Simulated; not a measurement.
# Ag_Si in SiC (F-43m), charge −1, part 2 of 2

Aim: the structure, spin and electronic states of Ag_Si in SiC (F-43m) with charge −1. The model is a cell of 54 host atoms with 1 Si taken out and 1 Ag put in.

Plane-wave PAW DFT, r2SCAN; relaxation and single points of a defect supercell at fixed charge in a uniform background.

So far: Set-up; Relaxation, r2SCAN.

## (2) Relaxation, r2SCAN (continued)

Level of this step: plane-wave PAW DFT, r2SCAN; relaxation of all atoms of a defect supercell at fixed charge in a uniform background; PAW set soft_1.

The steps of the relaxation:

| step | energy less that of the first step (eV) | largest force component (eV/Å) |
| --- | --- | --- |
| 1 | 0.0000 | 4.7705 |
| 2 | -3.7429 | 2.0331 |
| 3 | -4.7745 | 0.2660 |
| 4 | -4.7977 | 0.0548 |
| 5 | -4.7986 | 0.0093 |

The atoms that moved most (Å, from the sites as typed, ahead of the random displacement, the mean shift of all atoms taken out):

| atom | dx | dy | dz | length |
| --- | --- | --- | --- | --- |
| C34 | -0.136 | -0.136 | 0.138 | 0.237 |
| C30 | -0.136 | 0.138 | -0.136 | 0.237 |
| C18 | 0.138 | -0.135 | -0.136 | 0.236 |
| C36 | 0.136 | 0.136 | 0.135 | 0.235 |
| Si33 | -0.005 | -0.005 | 0.008 | 0.010 |
| Si29 | -0.004 | 0.008 | -0.004 | 0.010 |
| Si17 | 0.008 | -0.004 | -0.004 | 0.010 |
| Si23 | 0.003 | 0.007 | 0.003 | 0.008 |

The largest force component ends at 0.0093 eV/Å, within the tolerance of 0.02 eV/Å. The energy fell by 4.80 eV, counted from the randomly displaced start.

Neighbours of Ag35 at the end:

| atom | distance (Å) |
| --- | --- |
| C34 | 2.121 |
| C30 | 2.121 |
| C18 | 2.122 |
| C36 | 2.127 |
| Si33 | 3.082 |
| Si29 | 3.082 |
| Si17 | 3.083 |
| Si51 | 3.084 |
| Si47 | 3.085 |
| Si21 | 3.085 |
| Si5 | 3.086 |
| Si25 | 3.086 |
| Si13 | 3.087 |
| Si53 | 3.089 |
| Si23 | 3.090 |
| Si31 | 3.090 |

## (3) Levels and charges at this geometry

This run also reports how far each state near the gap is spread, and the spin density at the nuclei.

qm1_M2.point/input.yaml

```yaml
crystal:
  checkpoint: "../qm1_M2.relax.run"
  host: checkpoint
total_charge: -1
basis:
  ecutwfc: 500
  xc_grid: 2
hamiltonian:
  xc: r2scan
  pseudopotentials: { kind: paw, paw: { folder: soft_1 } }
kpoints:
  mp_grid: { grid: [2, 2, 2], shift: [0.5, 0.5, 0.5] }
magnetization:
  spin_polarized: true
  initial_magnetization: 2
  spin_locking: { lock_magnetization: hard }
scf:
  occupations: { method: fixed }
  max_iter: 60
output:
  forces: true
  eigenvalues: true
  charged_corrections:
    epsilon: 7.06
    static_epsilon: 10.43
    defect_position: [0.333333, 0.666667, 0.666667]
  eigenstates: { localisation: true }
  populations: true
  efg: {}
  band_densities: [{ bands: [v1, v1] }, { bands: [c1, c1] }]
  write_density: true
  write_potential: true
  volumetric_format: npy
  elf: true
checkpoint:
  read: "../qm1_M2.relax.run"
  write: "../qm1_M2.point.run"
  compress: false
  write_wavefunctions: false
  write_every: 100000
```

Launch:

```
$ dft run input.yaml --threads 4 --pin off --max-ram 7536MiB --backend cpu --events-out ev --progress --plain --runs-dir out
```

Numbers of over 12 decimals in the logs are rounded to 6 here.

What it wrote:

```text
[...]
crystal.checkpoint: the structure is that of <dir>, a `relax` run, at its step 5: its result, under r2scan at a charge of -1 e; 54 atoms read, 0 with a starting moment; crystal.structure_sha256 for this input is
Ag: output.efg is read without spin–orbit coupling, which moves field gradients at and beside such atoms by some per cent and up to a factor of two; PAW files take it under magnetization.noncollinear and magnetization.spin_orbit
[...]
Crystal: 54 atoms, lattice volume = 558.142 Å³
Basis set: ecut = 500 eV, 14163 PW (Γ), exchange–correlation on 144×144×144 points (8 copies of the dense FFT grid, shifted against one another)
Bands: 171, of which v1, the nominal top of the filled ones, is band 116 counted from 1 (115 counted from 0)
Symmetry: 1 space group operations
[...]
k-points: 4 of 8 (time reversal used)
[...]
Stability of the state it starts from, as read at its close in the collinear treatment: not read, because the mixer in use, unlike msr1, does not test its closes by its own steps (another_mixer); its run was given moments
Starting moments: Σ|m| = 2 μB on 54 of 54 sites; this step starts from the density that it was given
[...]
SCF iter   1: F=—  HF=-31013.438474 eV  |F-HF|=—  |Δ(HF+E_count)|=         —  Δρ=1.63e-6 (↑1.62e-6 ↓1.63e-6)  dr2=4.62e-8  dr2_τ=2.47e-10  dr2_m=2.01e-11  M=2.000 μB ∫|m|=2.113 μB  β_m=1.20  ethr=6.31e-11  ⟨swp⟩=3.0  Hψ=3222  notcnv=0
[...]
SCF iter   2: F=-31013.438474 eV  HF=-31013.438474 eV  |F-HF|=9.75e-9  |Δ(HF+E_count)|=   7.06e-9  Δρ=1.23e-6 (↑1.23e-6 ↓1.23e-6)  dr2=2.62e-8  dr2_τ=1.40e-10  dr2_m=3.94e-12  M=2.000 μB ∫|m|=2.113 μB  ethr=1.99e-11  ⟨swp⟩=7.0  Hψ=6581  notcnv=0
SCF 1 converged in 2 iterations: F = -31013.438474 eV  dr2 = 2.62e-8
[...]
this state was not tested for a lower state beside it, because the mixer in use, unlike msr1, does not test its closes by its own steps (another_mixer; see scf.mixing.algorithm and scf.lower_state_search)
SCF converged after 2 iterations
Magnetization: 2.0000 μB (117.0000 up, 115.0000 down)
Absolute magnetization: 2.1194 μB (∫|ρ↑−ρ↓|, with the PAW one-centre terms)
[...]
Per-site moments (μB) at R_I (Å): [(-0.000124352, 0.777492), (0.000907633, 0.779349), (-0.000144371, 0.777519), [... 51 left out ...]
Free energy (F): -31013.438474 eV
[...]
Internal energy: -31013.438474 eV  (E = F + TS)
E sigma→0 (E₀):  -31013.438474 eV
Fermi energy:    10.872496 (↑ 10.686949, ↓ 10.872496) eV
[...]
--- Forces (eV/Å), atoms counted from 1 ---
  atom   1  Si     0.00141151     0.00052241     0.00605110
  atom   2  C      0.00333360     0.00049105    -0.00087527
  [... 15 atoms left out ...]
  atom  18  C      0.00058202    -0.00078483     0.00345112
  [... 4 atoms left out ...]
  atom  23  Si     0.00114607    -0.00332753     0.00082284
  [... 1 atom left out ...]
  atom  25  Si    -0.00016629    -0.00291752     0.00075046
  [... 4 atoms left out ...]
  atom  30  C     -0.00312428     0.00209950     0.00062965
  atom  31  Si     0.00285283    -0.00048736    -0.00369478
  [... 2 atoms left out ...]
  atom  34  C     -0.00315601     0.00393849     0.00542986
  atom  35  Ag     0.00463275    -0.00458077    -0.00936094
  atom  36  C     -0.00508513     0.00434781     0.00485567
  [... 10 atoms left out ...]
  atom  47  Si     0.00073757     0.00109825     0.00275004
  [... 5 atoms left out ...]
  atom  53  Si     0.00730388    -0.00121794    -0.00071329
  [... 1 atom left out ...]
  max |Σ_I F_I| component: 1.93e-3 eV/Å
--- PAW observables at the nuclei: V_zz in 10²¹ V/m², potentials from the cell's mean, atoms counted from 1 ---
  [... 34 lines on atoms farther from the defect left out ...]
  atom  18  C  V_zz =    +1.328647   η = 0.0287   by run symmetry: allowed
            electrostatic potential = -419.230046 V   contact ρ = 866.103346 e/Å³   contact ρ_s (e/Å³): all electrons +0.224385, valence +0.447646
  [... 8 lines on atoms farther from the defect left out ...]
  atom  23  Si V_zz =    -1.501443   η = 0.4026   by run symmetry: allowed
[...]
atom  25  Si V_zz =    -1.537310   η = 0.3854   by run symmetry: allowed
[...]
atom  30  C  V_zz =    +1.325871   η = 0.0283   by run symmetry: allowed
[...]
atom  31  Si V_zz =    -1.503008   η = 0.4018   by run symmetry: allowed
[...]
atom  34  C  V_zz =    +1.324851   η = 0.0269   by run symmetry: allowed
[...]
atom  35  Ag V_zz =    +1.098477   η = 0.0822   by run symmetry: allowed
[...]
atom  36  C  V_zz =    +1.537607   η = 0.0018   by run symmetry: allowed
[...]
atom  47  Si V_zz =    -1.537481   η = 0.3873   by run symmetry: allowed
[...]
atom  53  Si V_zz =    -1.494406   η = 0.3916   by run symmetry: allowed
[...]
--- Charged-cell corrections in eV (Makov–Payne, q = -1.000 e, ε = 7.060 of the electrons, 10.430 with the ions) ---
[...]
E_corr1          = +0.357746  (monopole, q²α_M/2εL)
  F Makov-Payne    = n/a  (the rows are of the electrons' constant alone; dft place-levels tells what screens the charge)
[...]
--- Band table (eV; the first three rows and the last of 8) ---
[...]
[... further k-points left out ...]
--- Löwdin populations: 54 sites ---
  site symbol       q [e]    m [muB]
     0     Si      2.9594    -0.0005
     1      C      4.9777     0.0015
  [... 15 atoms left out ...]
    17      C      5.0104     0.3424
  [... 4 atoms left out ...]
    22     Si      2.9599    -0.0077
  [... 1 atom left out ...]
    24     Si      2.9630    -0.0126
  [... 4 atoms left out ...]
    29      C      5.0106     0.3419
    30     Si      2.9598    -0.0077
  [... 2 atoms left out ...]
    33      C      5.0107     0.3417
    34     Ag     18.0595     0.1896
    35      C      5.0038     0.3467
  [... 10 atoms left out ...]
    46     Si      2.9632    -0.0126
  [... 5 atoms left out ...]
    52     Si      2.9600    -0.0077
  [... 1 atom left out ...]
  spilling = 0.010155 (of n_electrons = 232.000000)
--- Band densities, each state counted as filled ---
  window                                       electrons  max residual (eV)  cut levels
  bands: [v1, v1]                    1.000000 + 1.000000             1.5e-5           1
  bands: [c1, c1]                    1.000000 + 1.000000             1.7e-5           1
```

Run time: 50 s. Hardware: 4 threads of Arm Neoverse V2, shared host; peak memory 2.9 GiB.

From eigenstates.tsv, first k-point; energies on the run's zero. The participation number counts the atoms that a state is spread over, of 54; bands count from 0.

| spin | band | energy (eV) | occupation | participation | largest share on | share |
| --- | --- | --- | --- | --- | --- | --- |
| down | 109 | 8.790 | 1.00 | 34.9 | C42 | 0.05 |
| down | 110 | 8.960 | 1.00 | 34.2 | C36 | 0.06 |
| down | 111 | 8.961 | 1.00 | 34.2 | C36 | 0.06 |
| down | 112 | 9.356 | 1.00 | 35.5 | C38 | 0.04 |
| down | 113 | 9.357 | 1.00 | 35.5 | C22 | 0.04 |
| down | 114 | 10.873 | 1.00 | 7.0 | C36 | 0.30 |
| down | 115 | 11.335 | 0.00 | 7.5 | C34 | 0.24 |
| down | 116 | 11.336 | 0.00 | 7.5 | C18 | 0.28 |
| down | 117 | 12.597 | 0.00 | 47.5 | Si19 | 0.03 |
| down | 118 | 12.613 | 0.00 | 47.6 | Si9 | 0.03 |
| down | 119 | 12.613 | 0.00 | 47.6 | Si9 | 0.03 |
| up | 111 | 8.898 | 1.00 | 35.4 | C36 | 0.06 |
| up | 112 | 9.309 | 1.00 | 34.4 | C38 | 0.05 |
| up | 113 | 9.310 | 1.00 | 34.4 | C22 | 0.05 |
| up | 114 | 10.245 | 1.00 | 7.1 | C36 | 0.29 |
| up | 115 | 10.687 | 1.00 | 7.8 | C30 | 0.24 |
| up | 116 | 10.687 | 1.00 | 7.8 | C18 | 0.26 |
| up | 117 | 12.561 | 0.00 | 47.9 | Si19 | 0.03 |
| up | 118 | 12.599 | 0.00 | 47.6 | Si9 | 0.03 |
| up | 119 | 12.599 | 0.00 | 47.6 | Si9 | 0.03 |
| up | 120 | 13.365 | 0.00 | 43.2 | Si27 | 0.03 |
| up | 121 | 13.370 | 0.00 | 42.8 | Si19 | 0.04 |

Under r2SCAN at the first k-point of a 2×2×2 shifted mesh, the highest filled state is spin down, spread over 7 of 54 atoms, and the lowest empty one, 0.46 eV above it, is spin down, spread over 8 of 54 atoms.

Löwdin populations of the atoms near the centre, and their excess over far atoms of the same element, which can also hold differences between inequivalent host sites (the log counts sites from 0):

| atom | distance from the centre (Å) | electrons | excess |
| --- | --- | --- | --- |
| Ag35 | 0.01 | 18.060 | - |
| C36 | 2.12 | 5.004 | 0.023 |
| C30 | 2.12 | 5.011 | 0.030 |
| C18 | 2.12 | 5.010 | 0.030 |
| C34 | 2.12 | 5.011 | 0.030 |
| Si53 | 3.08 | 2.960 | 0.001 |
| Si31 | 3.08 | 2.960 | 0.001 |
| Si23 | 3.08 | 2.960 | 0.001 |

The largest moments in the atoms' spheres: Ag35 0.21, C18 0.18, C30 0.18, C34 0.18, C36 0.18, C20 0.05 μB.

Contact couplings A = (2/3) μ0 ge μB gN μN ρs / (2S h), for each element's most abundant magnetic isotope:

| atom | isotope | distance from the centre (Å) | contact spin density (e/Å³) | A (MHz) |
| --- | --- | --- | --- | --- |
| Ag35 | 107Ag | 0.01 | -2.61 | 35.1 |
| C18 | 13C | 2.12 | 0.224 | 18.7 |
| C30 | 13C | 2.12 | 0.224 | 18.6 |
| C34 | 13C | 2.12 | 0.223 | 18.6 |
| C36 | 13C | 2.12 | 0.223 | 18.6 |
| C54 | 13C | 4.74 | 0.114 | 9.5 |
| C24 | 13C | 4.74 | 0.114 | 9.5 |
| C32 | 13C | 4.74 | 0.114 | 9.5 |
| Si5 | 29Si | 3.09 | -0.118 | 7.8 |
| Si13 | 29Si | 3.09 | -0.118 | 7.8 |

Spin density in the ac plane at fractional y = 0.667, through the centre, with atoms of Si and Ag within 0.45 Å of it.

Ten even steps from '_' (0.00 e/Å³) to '@' (0.21 e/Å³), each cell a mean:
```
____________________________________________________
____________________________________________________
____________________________________________________
______..__________..________________________________
____..::..__........::..____________________________
____..::::__..::::__..--::__________________________
______....__..++++==__..::..________________________
________..__..**@@@@--......________________________
____________..--**%%==::..__________________________
____________....::==--::..__________________________
________________..______..__________________________
__________________........__________________________
__________________..::::::..________________________
____________________......__________________________
____________________________________________________
____________________________________________________
____________________________________________________
____________________________________________________
____________________________________________________
____________________________________________________
____________________________________________________
____________________________________________________
____________________________________________________
____________________________________________________
```
Columns run along a (9.2 Å), rows up along c (9.2 Å). Atoms in or near the plane, at fractional coordinates: Si at (0.00, 0.00), Si at (0.00, 0.33), Si at (0.00, 0.67), Si at (0.33, 0.00), Si at (0.33, 0.33), Ag at (0.33, 0.67), Si at (0.67, 0.00), Si at (0.67, 0.33), Si at (0.67, 0.67).

ELF in the ac plane at fractional y = 0.667, through the centre, with atoms of Si and Ag within 0.45 Å of it. It is the smooth field of the valence electrons, not physical close to the nuclei.

Ten even steps from '0' (0.07) to '9' (0.87), each cell a mean:
```
21344442121344442222444431
66431012456531013565410025
99962001589973003799840026
89974111369986312689973126
88875112137888743788887436
89875134323689962699789834
58985135642368972379989952
34774135874225762336878852
32343124675312331222444531
66531012444321013565421123
89973001122211003799841014
79986311233332103689974114
88888742567776523788887525
89879973489889852699789843
48988983259989972379989952
34787883336888972336878852
32354442222466652222444431
56531012465432123465420123
89973002699851003799841015
79986302589985103689974114
88888743688888633788888525
89879973599889953699789843
49988983269989972379989951
34887883335877873437878842
```
Columns run along a (9.2 Å), rows up along c (9.2 Å). Atoms in or near the plane, at fractional coordinates: Si at (0.00, 0.00), Si at (0.00, 0.33), Si at (0.00, 0.67), Si at (0.33, 0.00), Si at (0.33, 0.33), Ag at (0.33, 0.67), Si at (0.67, 0.00), Si at (0.67, 0.33), Si at (0.67, 0.67).

Valence density in the ac plane at fractional y = 0.667, through the centre, with atoms of Si and Ag within 0.45 Å of it. It is the smooth field of the valence electrons, not physical close to the nuclei.

Ten steps, logarithmic in the rise over the least value, from '_' (0 e/Å³) to '@' (18 e/Å³), each cell a mean:
```
__..............____..............____..............
::::....______....::::::..______....::::..______....
::--::..________..::--::::______..::::::::..______..
::----::..______..::----::....____..::----::..____..
::----::::..::::::..::----::::....::::------::......
::------::::==++++--::::------::..::::--------::....
::::--::::::++%%%%##==::::::--::....::--------::::..
__..::::..::++%%@@@@##--....::::..__..::::::::::..__
__......__..--**@@@@%%++::........____..............
::::....____..--**####==::______....::::..________..
::::::..______..::--==--..______..::::::::..______..
::----::..______....::::....______..::----::..____..
::------::........::::::::::......::::------::......
::--------::::....::--------::....::::--------::....
..::--------::....::----------::....::--------::::..
__..::::::::::..__..::::::::::::..__..::::::::::..__
__..............____..............____..............
::::....______....::::....______....::::..________..
::::::..________..::--::..______..::::::::..______..
::----::..______..::----::..______..::----::..____..
::------::........::------::......::::------::......
::--------::::....::--------::::..::::--------::....
..::--------::....::----------::....::--------::::..
__..::::::::::..____::::::::::::..__..::::::::::..__
```
Columns run along a (9.2 Å), rows up along c (9.2 Å). Atoms in or near the plane, at fractional coordinates: Si at (0.00, 0.00), Si at (0.00, 0.33), Si at (0.00, 0.67), Si at (0.33, 0.00), Si at (0.33, 0.33), Ag at (0.33, 0.67), Si at (0.67, 0.00), Si at (0.67, 0.33), Si at (0.67, 0.67).

From the caveats of place-levels on the r2SCAN run of this state at a 2×2×2 shifted mesh, each cut to its opening words:

- charge −1 (2 μB): its alignment with the host at atomic sites is doubtful: the mean over the far sites moves by +0.2019 eV from their farther parts to their nearer, more than [...]
- charge −1 (2 μB): flagged: stability check not made

## (4) Summary of results

| Property | Result |
| --- | --- |
| charge | −1 |
| total moment | 2.00 μB, locked in the input |
| energy gained in the first finished relaxation of this state as set up | 4.80 eV, from the randomly displaced start |
| largest displacement from the ideal sites | 0.24 Å |
| neighbours of Ag35 | C 2.12, C 2.12, C 2.12, C 2.13, Si 3.08, Si 3.08, Si 3.08, Si 3.08, Si 3.08, Si 3.09, Si 3.09, Si 3.09, Si 3.09, Si 3.09 Å |
| correction by place-levels, image charge and alignment (r2SCAN) | -0.06 eV |
| move of Ag35 off its site | 0.01 Å |
| highest filled state at the first k-point | spin down, spread over 7 of 54 atoms |
| lowest empty state at the first k-point | 0.46 eV above it, spin down, spread over 8 of 54 atoms |
| largest moment in an atom's sphere | 0.21 μB on Ag35 |
| largest contact hyperfine coupling | 35 MHz (107Ag, Ag35) |

At charge −1 the cell relaxes by 4.80 eV from its start (a figure that depends in part on that start) in its first finished relaxation; after the last one (r2SCAN) atoms stand up to 0.24 Å from the ideal sites; at the first k-point the highest filled state is spread over 7 of 54 atoms and the lowest empty one lies 0.46 eV above it. place-levels (r2SCAN) holds charge −1 at 2 μB (lowest) and 0 μB (0.23 eV over the lowest), and puts (0/−1) at 1.15 eV above the valence top, with a gap of 1.71 eV. The energy fell by 4.799 eV from the randomly displaced start; against the sites as typed, C34 ends farthest off, by 0.24 Å, once the mean shift is taken out. Against a neutral run at the same places, place-levels reads the difference in charge as narrow (1.29 Å where it is widest against the cell, wide from 1.31 Å); the carrier so read can be that of either run. Limits: r2SCAN makes the gap too small and tends to spread out bound carriers; spin–orbit coupling, which can matter with heavy atoms, is left out.

[Logs are printed without paths, hosts, clocks, repeated set-up lines and the standing remarks that a program may print on its own settings, such as how far it seeks lower states.]

[Hosts, paths, dates, database ids (printed as entryN), source tags and the programs' standing remarks are cut or masked in the printed files.]

[A defect's name tells the site on which it was built; relaxed atoms can leave that site.]

[For some hosts the program warned that the k-mesh of the response run may be too coarse for force constants and the static dielectric constant; such warnings are not shown here.]
